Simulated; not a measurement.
# Magnetic state of CuSO4 (Chalcocyanite) from several starts, part 2 of 3

Wanted: the moments of CuSO4 (Chalcocyanite) and the energy of each order that was tried.

Plane-wave spin-polarised DFT; first run at PBEsol with U = 6 eV on Cu d; each input names its own settings.

So far, largest site moment (μB): step 2 (order 1, typed as ferro ++++) 0.722; step 3 (start 2: antiferro +−+−) 0.709.

### Step 4. Order 3, typed as antiferro ++−−

Level of this step: PBEsol with U = 6 eV on Cu d; plane-wave spin-polarised DFT, collinear, default PAW files, self-consistent single point.

A self-consistent run from these starting moments shows which magnetic state they lead to.

The shells start from the occupation matrices of the lowest run so far, in the hope that the orders share one orbital state.

input.yaml

```yaml
crystal:
  lattice:
    - [8.409, 0.0, 0.0]
    - [0.0, 6.709, 0.0]
    - [0.0, 0.0, 4.833]
  atoms:
    - { symbol: Cu, position: [0.0, 0.0, 0.0], spin: 1.0 }
    - { symbol: Cu, position: [0.5, 0.0, 0.5], spin: 1.0 }
    - { symbol: Cu, position: [0.5, 0.5, 0.5], spin: -1.0 }
    - { symbol: Cu, position: [0.0, 0.5, 0.0], spin: -1.0 }
    - { symbol: S, position: [0.18363, 0.25, 0.44979] }
    - { symbol: S, position: [0.31637, 0.75, 0.94979] }
    - { symbol: S, position: [0.68363, 0.25, 0.05021] }
    - { symbol: S, position: [0.81637, 0.75, 0.55021] }
    - { symbol: O, position: [0.1293, 0.25, 0.7353] }
    - { symbol: O, position: [0.3707, 0.75, 0.2353] }
    - { symbol: O, position: [0.6293, 0.25, 0.7647] }
    - { symbol: O, position: [0.8707, 0.75, 0.2647] }
    - { symbol: O, position: [0.3646, 0.25, 0.4385] }
    - { symbol: O, position: [0.1354, 0.75, 0.9385] }
    - { symbol: O, position: [0.8646, 0.25, 0.0615] }
    - { symbol: O, position: [0.6354, 0.75, 0.5615] }
    - { symbol: O, position: [0.1328, 0.0674, 0.3083] }
    - { symbol: O, position: [0.3672, 0.9326, 0.8083] }
    - { symbol: O, position: [0.6328, 0.4326, 0.1917] }
    - { symbol: O, position: [0.8672, 0.5674, 0.6917] }
    - { symbol: O, position: [0.8672, 0.9326, 0.6917] }
    - { symbol: O, position: [0.6328, 0.0674, 0.1917] }
    - { symbol: O, position: [0.3672, 0.5674, 0.8083] }
    - { symbol: O, position: [0.1328, 0.4326, 0.3083] }
magnetization:
  spin_polarized: true
kpoints:
  mp_grid: { grid: [4, 4, 6] }
hamiltonian:
  xc: pbesol
  hubbard:
    occupation_matrices:
      a0_more:
        matrix:
          - [0.9956, 0.0025, 0.0006, -0.0008, -0.0011]
          - [0.0025, 0.9912, -0.0022, 0.0016, 0.0003]
          - [0.0006, -0.0022, 0.9952, -0.0001, -0.0009]
          - [-0.0008, 0.0016, -0.0001, 0.9965, -0.0009]
          - [-0.0011, 0.0003, -0.0009, -0.0009, 0.9945]
      a0_less:
        matrix:
          - [0.8465, 0.1852, 0.0678, -0.0835, -0.1848]
          - [0.1852, 0.7678, -0.0846, 0.1029, 0.225]
          - [0.0678, -0.0846, 0.9652, 0.0369, 0.0818]
          - [-0.0835, 0.1029, 0.0369, 0.951, -0.1031]
          - [-0.1848, 0.225, 0.0818, -0.1031, 0.7684]
      a1_more:
        matrix:
          - [0.9956, -0.0025, -0.0006, -0.0008, -0.0011]
          - [-0.0025, 0.9912, -0.0022, -0.0016, -0.0003]
          - [-0.0006, -0.0022, 0.9952, 0.0001, 0.0009]
          - [-0.0008, -0.0016, 0.0001, 0.9965, -0.0009]
          - [-0.0011, -0.0003, 0.0009, -0.0009, 0.9945]
      a1_less:
        matrix:
          - [0.8465, -0.1852, -0.0678, -0.0835, -0.1848]
          - [-0.1852, 0.7678, -0.0846, -0.1029, -0.225]
          - [-0.0678, -0.0846, 0.9652, -0.0369, -0.0818]
          - [-0.0835, -0.1029, -0.0369, 0.951, -0.1031]
          - [-0.1848, -0.225, -0.0818, -0.1031, 0.7684]
      a2_more:
        matrix:
          - [0.9956, -0.0025, 0.0006, -0.0008, 0.0011]
          - [-0.0025, 0.9912, 0.0022, -0.0016, 0.0003]
          - [0.0006, 0.0022, 0.9952, -0.0001, 0.0009]
          - [-0.0008, -0.0016, -0.0001, 0.9965, 0.0009]
          - [0.0011, 0.0003, 0.0009, 0.0009, 0.9945]
      a2_less:
        matrix:
          - [0.8465, -0.1852, 0.0678, -0.0835, 0.1848]
          - [-0.1852, 0.7678, 0.0846, -0.1029, 0.225]
          - [0.0678, 0.0846, 0.9652, 0.0369, -0.0818]
          - [-0.0835, -0.1029, 0.0369, 0.951, 0.1031]
          - [0.1848, 0.225, -0.0818, 0.1031, 0.7684]
      a3_more:
        matrix:
          - [0.9956, 0.0025, -0.0006, -0.0008, 0.0011]
          - [0.0025, 0.9912, 0.0022, 0.0016, -0.0003]
          - [-0.0006, 0.0022, 0.9952, 0.0001, -0.0009]
          - [-0.0008, 0.0016, 0.0001, 0.9965, 0.0009]
          - [0.0011, -0.0003, -0.0009, 0.0009, 0.9945]
      a3_less:
        matrix:
          - [0.8465, 0.1852, -0.0678, -0.0835, 0.1848]
          - [0.1852, 0.7678, 0.0846, 0.1029, -0.225]
          - [-0.0678, 0.0846, 0.9652, -0.0369, 0.0818]
          - [-0.0835, 0.1029, -0.0369, 0.951, 0.1031]
          - [0.1848, -0.225, 0.0818, 0.1031, 0.7684]
    sites:
      - { site: 0, l: d, u_eff: 6.0, starting_ns: [{ spin: up, occupation_matrix: a0_more }, { spin: down, occupation_matrix: a0_less }] }
      - { site: 1, l: d, u_eff: 6.0, starting_ns: [{ spin: up, occupation_matrix: a1_more }, { spin: down, occupation_matrix: a1_less }] }
      - { site: 2, l: d, u_eff: 6.0, starting_ns: [{ spin: up, occupation_matrix: a2_less }, { spin: down, occupation_matrix: a2_more }] }
      - { site: 3, l: d, u_eff: 6.0, starting_ns: [{ spin: up, occupation_matrix: a3_less }, { spin: down, occupation_matrix: a3_more }] }
    projectors: ortho-atomic
scf:
  occupations: { method: fermi_dirac, width: 0.1 }
  lower_state_search: "off"
checkpoint:
  write: ground.run
  compress: false
  write_wavefunctions: false
  write_every: 100000
```

Started as:

```
$ dft run input.yaml --threads 32 --pin off --max-ram 92160MiB --backend cuda --events-out ev --progress --plain --runs-dir out --max-vram 78GiB
```

Numbers of over 12 decimals in the logs are rounded to 6 here.

Log:

```text
[...]
Crystal: 24 atoms, lattice volume = 272.658 Å³
Basis set: ecut = 420 eV, 5315 PW (Γ)
Bands: 124, of which v1, the nominal top of the filled ones, is band 98 counted from 1 (97 counted from 0)
Symmetry: 4 space group operations
[...]
k-points: 40 of 96
[...]
Starting moments: Σ|m| = 4 μB on 4 of 24 sites
[...]
Free energy (F): -38850.524121 eV
[...]
Internal energy: -38850.522906 eV  (E = F + TS)
E sigma→0 (E₀):  -38850.523513 eV
Entropy (-TS):   -0.001215 eV (-0.051 meV/atom)
Fermi energy:    5.916571 eV
[...]
--- Specified on-site occupations, and those of the state reported ---
  electrons in the specified blocks: 37.0876 specified, 37.0944 found
[...]
Occupation matrices written to <dir>
[key lines of the parts left out:]
SCF converged after 18 iterations
Magnetization: -0.0000 μB (98.0000 up, 98.0000 down)
```

The job ended after 4 s (1 × NVIDIA GB200 with 32 threads of Arm Neoverse V2, shared host; peak memory 1.5 GiB).

Site moment by atom:

| atom | site moment (μB) |
| --- | --- |
| Cu1 | 0.704 |
| Cu2 | 0.704 |
| Cu3 | -0.704 |
| Cu4 | -0.704 |
| S5 | 0.000 |
| S6 | 0.000 |
| S7 | 0.000 |
| S8 | 0.000 |
| O9 | 0.000 |
| O10 | 0.000 |
| O11 | 0.000 |
| O12 | 0.000 |
| O13 | 0.000 |
| O14 | 0.000 |
| O15 | 0.000 |
| O16 | 0.000 |
| O17 | 0.028 |
| O18 | 0.028 |
| O19 | -0.028 |
| O20 | -0.028 |
| O21 | 0.028 |
| O22 | 0.028 |
| O23 | -0.028 |
| O24 | -0.028 |

The run ends antiferromagnetic, with moments up to 0.704 μB, 3.00 meV an atom below the first run in free energy.

### Step 5. Start 4: antiferro +−−+

A self-consistent run from these starting moments shows which magnetic state they lead to.

The shells start from the occupation matrices of the lowest run so far, in the hope that the orders share one orbital state.

input.yaml

```yaml
crystal:
  lattice:
    - [8.409, 0.0, 0.0]
    - [0.0, 6.709, 0.0]
    - [0.0, 0.0, 4.833]
  atoms:
    - { symbol: Cu, position: [0.0, 0.0, 0.0], spin: 1.0 }
    - { symbol: Cu, position: [0.5, 0.0, 0.5], spin: -1.0 }
    - { symbol: Cu, position: [0.5, 0.5, 0.5], spin: -1.0 }
    - { symbol: Cu, position: [0.0, 0.5, 0.0], spin: 1.0 }
    - { symbol: S, position: [0.18363, 0.25, 0.44979] }
    - { symbol: S, position: [0.31637, 0.75, 0.94979] }
    - { symbol: S, position: [0.68363, 0.25, 0.05021] }
    - { symbol: S, position: [0.81637, 0.75, 0.55021] }
    - { symbol: O, position: [0.1293, 0.25, 0.7353] }
    - { symbol: O, position: [0.3707, 0.75, 0.2353] }
    - { symbol: O, position: [0.6293, 0.25, 0.7647] }
    - { symbol: O, position: [0.8707, 0.75, 0.2647] }
    - { symbol: O, position: [0.3646, 0.25, 0.4385] }
    - { symbol: O, position: [0.1354, 0.75, 0.9385] }
    - { symbol: O, position: [0.8646, 0.25, 0.0615] }
    - { symbol: O, position: [0.6354, 0.75, 0.5615] }
    - { symbol: O, position: [0.1328, 0.0674, 0.3083] }
    - { symbol: O, position: [0.3672, 0.9326, 0.8083] }
    - { symbol: O, position: [0.6328, 0.4326, 0.1917] }
    - { symbol: O, position: [0.8672, 0.5674, 0.6917] }
    - { symbol: O, position: [0.8672, 0.9326, 0.6917] }
    - { symbol: O, position: [0.6328, 0.0674, 0.1917] }
    - { symbol: O, position: [0.3672, 0.5674, 0.8083] }
    - { symbol: O, position: [0.1328, 0.4326, 0.3083] }
magnetization:
  spin_polarized: true
kpoints:
  mp_grid: { grid: [4, 4, 6] }
hamiltonian:
  xc: pbesol
  hubbard:
    occupation_matrices:
      a0_more:
        matrix:
          - [0.9951, 0.0027, 0.0007, -0.0009, -0.0013]
          - [0.0027, 0.9911, -0.0023, 0.0016, 0.0004]
          - [0.0007, -0.0023, 0.9951, -0.0001, -0.0009]
          - [-0.0009, 0.0016, -0.0001, 0.9964, -0.001]
          - [-0.0013, 0.0004, -0.0009, -0.001, 0.9942]
      a0_less:
        matrix:
          - [0.8436, 0.1862, 0.0677, -0.0839, -0.186]
          - [0.1862, 0.77, -0.0833, 0.1018, 0.223]
          - [0.0677, -0.0833, 0.966, 0.0364, 0.0807]
          - [-0.0839, 0.1018, 0.0364, 0.9516, -0.102]
          - [-0.186, 0.223, 0.0807, -0.102, 0.7705]
      a1_more:
        matrix:
          - [0.9951, -0.0027, -0.0007, -0.0009, -0.0013]
          - [-0.0027, 0.9911, -0.0023, -0.0016, -0.0004]
          - [-0.0007, -0.0023, 0.9951, 0.0001, 0.0009]
          - [-0.0009, -0.0016, 0.0001, 0.9964, -0.001]
          - [-0.0013, -0.0004, 0.0009, -0.001, 0.9942]
      a1_less:
        matrix:
          - [0.8436, -0.1862, -0.0677, -0.0839, -0.186]
          - [-0.1862, 0.77, -0.0833, -0.1018, -0.223]
          - [-0.0677, -0.0833, 0.966, -0.0364, -0.0807]
          - [-0.0839, -0.1018, -0.0364, 0.9516, -0.102]
          - [-0.186, -0.223, -0.0807, -0.102, 0.7705]
      a2_more:
        matrix:
          - [0.9951, -0.0027, 0.0007, -0.0009, 0.0013]
          - [-0.0027, 0.9911, 0.0023, -0.0016, 0.0004]
          - [0.0007, 0.0023, 0.9951, -0.0001, 0.0009]
          - [-0.0009, -0.0016, -0.0001, 0.9964, 0.001]
          - [0.0013, 0.0004, 0.0009, 0.001, 0.9942]
      a2_less:
        matrix:
          - [0.8436, -0.1862, 0.0677, -0.0839, 0.186]
          - [-0.1862, 0.7699, 0.0833, -0.1018, 0.223]
          - [0.0677, 0.0833, 0.966, 0.0364, -0.0807]
          - [-0.0839, -0.1018, 0.0364, 0.9516, 0.102]
          - [0.186, 0.223, -0.0807, 0.102, 0.7705]
      a3_more:
        matrix:
          - [0.9951, 0.0027, -0.0007, -0.0009, 0.0013]
          - [0.0027, 0.9911, 0.0023, 0.0016, -0.0004]
          - [-0.0007, 0.0023, 0.9951, 0.0001, -0.0009]
          - [-0.0009, 0.0016, 0.0001, 0.9964, 0.001]
          - [0.0013, -0.0004, -0.0009, 0.001, 0.9942]
      a3_less:
        matrix:
          - [0.8436, 0.1862, -0.0677, -0.0839, 0.186]
          - [0.1862, 0.7699, 0.0833, 0.1018, -0.223]
          - [-0.0677, 0.0833, 0.966, -0.0364, 0.0807]
          - [-0.0839, 0.1018, -0.0364, 0.9516, 0.102]
          - [0.186, -0.223, 0.0807, 0.102, 0.7705]
    sites:
      - { site: 0, l: d, u_eff: 6.0, starting_ns: [{ spin: up, occupation_matrix: a0_more }, { spin: down, occupation_matrix: a0_less }] }
      - { site: 1, l: d, u_eff: 6.0, starting_ns: [{ spin: up, occupation_matrix: a1_less }, { spin: down, occupation_matrix: a1_more }] }
      - { site: 2, l: d, u_eff: 6.0, starting_ns: [{ spin: up, occupation_matrix: a2_less }, { spin: down, occupation_matrix: a2_more }] }
      - { site: 3, l: d, u_eff: 6.0, starting_ns: [{ spin: up, occupation_matrix: a3_more }, { spin: down, occupation_matrix: a3_less }] }
    projectors: ortho-atomic
scf:
  occupations: { method: fermi_dirac, width: 0.1 }
  lower_state_search: "off"
checkpoint:
  write: ground.run
  compress: false
  write_wavefunctions: false
  write_every: 100000
```

Log:

```text
[...]
Free energy (F): -38850.488574 eV
[...]
Internal energy: -38850.486596 eV  (E = F + TS)
E sigma→0 (E₀):  -38850.487585 eV
Entropy (-TS):   -0.001978 eV (-0.082 meV/atom)
Fermi energy:    5.893449 eV
[...]
--- Specified on-site occupations, and those of the state reported ---
  electrons in the specified blocks: 37.0942 specified, 37.0663 found
[...]
Occupation matrices written to <dir>
[key lines of the parts left out:]
SCF converged after 19 iterations
Magnetization: -0.0000 μB (98.0000 up, 98.0000 down)
```

Elapsed: 5.4 s, on 1 × NVIDIA GB200 with 32 threads; peak memory 1.5 GiB; 64 s of CPU time.

The run ends antiferromagnetic, with moments up to 0.716 μB, 1.52 meV an atom below the first run in free energy.

### Step 6. Order 5, typed as ferri +++−

The shells start from the occupation matrices of the lowest run so far, in the hope that the orders share one orbital state.

input.yaml: that of step 5 with these lines changed.

```diff
@@ -7,5 +7,5 @@
     - { symbol: Cu, position: [0.0, 0.0, 0.0], spin: 1.0 }
-    - { symbol: Cu, position: [0.5, 0.0, 0.5], spin: -1.0 }
-    - { symbol: Cu, position: [0.5, 0.5, 0.5], spin: -1.0 }
-    - { symbol: Cu, position: [0.0, 0.5, 0.0], spin: 1.0 }
+    - { symbol: Cu, position: [0.5, 0.0, 0.5], spin: 1.0 }
+    - { symbol: Cu, position: [0.5, 0.5, 0.5], spin: 1.0 }
+    - { symbol: Cu, position: [0.0, 0.5, 0.0], spin: -1.0 }
     - { symbol: S, position: [0.18363, 0.25, 0.44979] }
@@ -96,5 +96,5 @@
       - { site: 0, l: d, u_eff: 6.0, starting_ns: [{ spin: up, occupation_matrix: a0_more }, { spin: down, occupation_matrix: a0_less }] }
-      - { site: 1, l: d, u_eff: 6.0, starting_ns: [{ spin: up, occupation_matrix: a1_less }, { spin: down, occupation_matrix: a1_more }] }
-      - { site: 2, l: d, u_eff: 6.0, starting_ns: [{ spin: up, occupation_matrix: a2_less }, { spin: down, occupation_matrix: a2_more }] }
-      - { site: 3, l: d, u_eff: 6.0, starting_ns: [{ spin: up, occupation_matrix: a3_more }, { spin: down, occupation_matrix: a3_less }] }
+      - { site: 1, l: d, u_eff: 6.0, starting_ns: [{ spin: up, occupation_matrix: a1_more }, { spin: down, occupation_matrix: a1_less }] }
+      - { site: 2, l: d, u_eff: 6.0, starting_ns: [{ spin: up, occupation_matrix: a2_more }, { spin: down, occupation_matrix: a2_less }] }
+      - { site: 3, l: d, u_eff: 6.0, starting_ns: [{ spin: up, occupation_matrix: a3_less }, { spin: down, occupation_matrix: a3_more }] }
     projectors: ortho-atomic
```

Log:

```text
[...]
Crystal: 24 atoms, lattice volume = 272.658 Å³
Basis set: ecut = 420 eV, 5315 PW (Γ)
Bands: 124, of which v1, the nominal top of the filled ones, is band 98 counted from 1 (97 counted from 0)
Symmetry: 2 space group operations
[...]
k-points: 52 of 96
[...]
Starting moments: Σ|m| = 4 μB on 4 of 24 sites
[...]
Free energy (F): -38850.490373 eV
[...]
Internal energy: -38850.488524 eV  (E = F + TS)
E sigma→0 (E₀):  -38850.489448 eV
Entropy (-TS):   -0.001849 eV (-0.077 meV/atom)
Fermi energy:    5.881026 eV
[...]
--- Specified on-site occupations, and those of the state reported ---
  electrons in the specified blocks: 37.0942 specified, 37.0761 found
[...]
Occupation matrices written to <dir>
[key lines of the parts left out:]
SCF converged after 20 iterations
Magnetization: 1.9990 μB (98.9995 up, 97.0005 down)
```

Elapsed: 4.7 s, on 1 × NVIDIA GB200 with 32 threads; peak memory 1.5 GiB; 59 s of CPU time.

The run ends ferrimagnetic, with moments up to 0.721 μB, 1.59 meV an atom below the first run in free energy.

### Step 7. Run 6 (antiferro +−+−)

An open shell under U can end in several orbital states, so this order is run again from the occupation matrices of the lowest run so far.

input.yaml: that of step 6 with these lines changed.

```diff
@@ -7,3 +7,3 @@
     - { symbol: Cu, position: [0.0, 0.0, 0.0], spin: 1.0 }
-    - { symbol: Cu, position: [0.5, 0.0, 0.5], spin: 1.0 }
+    - { symbol: Cu, position: [0.5, 0.0, 0.5], spin: -1.0 }
     - { symbol: Cu, position: [0.5, 0.5, 0.5], spin: 1.0 }
@@ -96,3 +96,3 @@
       - { site: 0, l: d, u_eff: 6.0, starting_ns: [{ spin: up, occupation_matrix: a0_more }, { spin: down, occupation_matrix: a0_less }] }
-      - { site: 1, l: d, u_eff: 6.0, starting_ns: [{ spin: up, occupation_matrix: a1_more }, { spin: down, occupation_matrix: a1_less }] }
+      - { site: 1, l: d, u_eff: 6.0, starting_ns: [{ spin: up, occupation_matrix: a1_less }, { spin: down, occupation_matrix: a1_more }] }
       - { site: 2, l: d, u_eff: 6.0, starting_ns: [{ spin: up, occupation_matrix: a2_more }, { spin: down, occupation_matrix: a2_less }] }
```

Log:

```text
[...]
Crystal: 24 atoms, lattice volume = 272.658 Å³
Basis set: ecut = 420 eV, 5315 PW (Γ)
Bands: 124, of which v1, the nominal top of the filled ones, is band 98 counted from 1 (97 counted from 0)
Symmetry: 2 space group operations
k-points: 52 of 96
[...]
Starting moments: Σ|m| = 4 μB on 4 of 24 sites
[...]
Free energy (F): -38850.495576 eV
[...]
Internal energy: -38850.493940 eV  (E = F + TS)
E sigma→0 (E₀):  -38850.494758 eV
Entropy (-TS):   -0.001636 eV (-0.068 meV/atom)
Fermi energy:    5.872285 eV
[...]
--- Specified on-site occupations, and those of the state reported ---
  electrons in the specified blocks: 37.0942 specified, 37.0875 found
[...]
Occupation matrices written to <dir>
[key lines of the parts left out:]
SCF converged after 18 iterations
Magnetization: 0.0000 μB (98.0000 up, 98.0000 down)
```

Wall time 5 s (1 × NVIDIA GB200 with 32 threads); peak memory 1.5 GiB.

The run ends antiferromagnetic, with moments up to 0.709 μB, 1.81 meV an atom below the first run in free energy.

It ends on the same state as the earlier run of this order.

(Continued in part 3 of 3.)

[Logs and program files are shortened in this print: banners, set-up blocks, solver, clock and traceback lines can be left out without a mark of their own.]

[Logs are printed without paths, hosts, clocks, repeated set-up lines and the standing remarks that a program may print on its own settings, such as how far it seeks lower states.]

[Hosts, paths, dates, database ids (printed as entryN), source tags and the programs' standing remarks are cut or masked in the printed files.]

[Where a cell is said to come from a database of computed structures, the database is the Materials Project.]
